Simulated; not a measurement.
## TiB2 (P6/mmm): stress along the axis against strain, fitted and tested on a withheld row

System: TiB2 (P6/mmm), 2 B and 1 Ti in the cell. From the study “TiB2 (P6/mmm) under uniaxial strain along c”.

Method: DFT PBEsol, scalar-relativistic, plane waves, PAW; PAW set soft_1. Settings shared by all rows: cutoff 420 eV. The PAW files were made for PBE; the program adapts parts of them to the functional of the run, but their partial waves stay those of PBE, an approximation that was not tested in this session. Only the zone centre was solved, so an instability at another wavevector cannot show here.

Stress is positive in compression; energies are extrapolated to zero smearing, and E0 is that at rest; the edges not held and the atoms are relaxed in each cell; all runs use 15×15×16 k points and Methfessel-Paxton smearing of 0.2 eV.

The table, with one value held back:

```
strain (%)  stress along the axis (GPa)
        -4                        19.28
        -3                        14.18
        -2                         9.25
        -1                            ?
         0                         0.00
         1                        -4.36
         2                        -8.56
         3                       -12.58
         4                       -16.44
```

Q: What stress along the axis should the row at strain = -1 % hold? Fit a suitable law to the other rows.

**Law.** Hooke's law makes the stress proportional to the strain at first, and higher-order elasticity bends the line, so a cubic is fitted; stress is positive in compression. In symbols, σ = c0 + c1 x + c2 x² + c3 x³, x in %, with stress along the axis in GPa.

**Fit.** Least squares on 8 rows gives c0 = -0.0035551, c1 = -4.4497, c2 = 0.088968 and c3 = -9.8081e-4.

```
strain (%)  computed      fit  computed − fit
        -4     19.28   19.282          -0.002
        -3     14.18   14.173           0.007
        -2      9.25    9.260          -0.010
         0      0.00   -0.004           0.004
         1     -4.36   -4.365           0.005
         2     -8.56   -8.555          -0.005
         3    -12.58  -12.578          -0.002
         4    -16.44  -16.442           0.002
```

The slope at zero strain gives a Young’s modulus of −100 c1 = 445 GPa along c.

**Prediction.** At strain = -1 % the law predicts 4.536 GPa. The computed value is 4.54 GPa, within one unit of its last digit of the prediction. The row lies between fitted rows, so this is an interpolation. The miss is of the size of the rounding of the printed values.

Measured cost of this study's runs, whether or not they are used above (PBEsol, TiB2, 3 atoms, cutoff 420 eV), all on 4 threads of Intel Xeon at 2.50GHz (Skylake/Cascade Lake), shared host:

| run | k-mesh | runs | wall time |
| --- | --- | --- | --- |
| cell relaxation | 15×15×14 | 1 | 24 s |
| cell relaxation | 15×15×16 | 9 | 15 to 36 s each |
| DFPT phonons | 15×15×16 | 9 | 46 to 75 s each |

[Logs are printed without paths, hosts, clocks, repeated set-up lines and the standing remarks that a program may print on its own settings, such as how far it seeks lower states.]

[Hosts, paths, dates, database ids (printed as entryN), source tags and the programs' standing remarks are cut or masked in the printed files.]
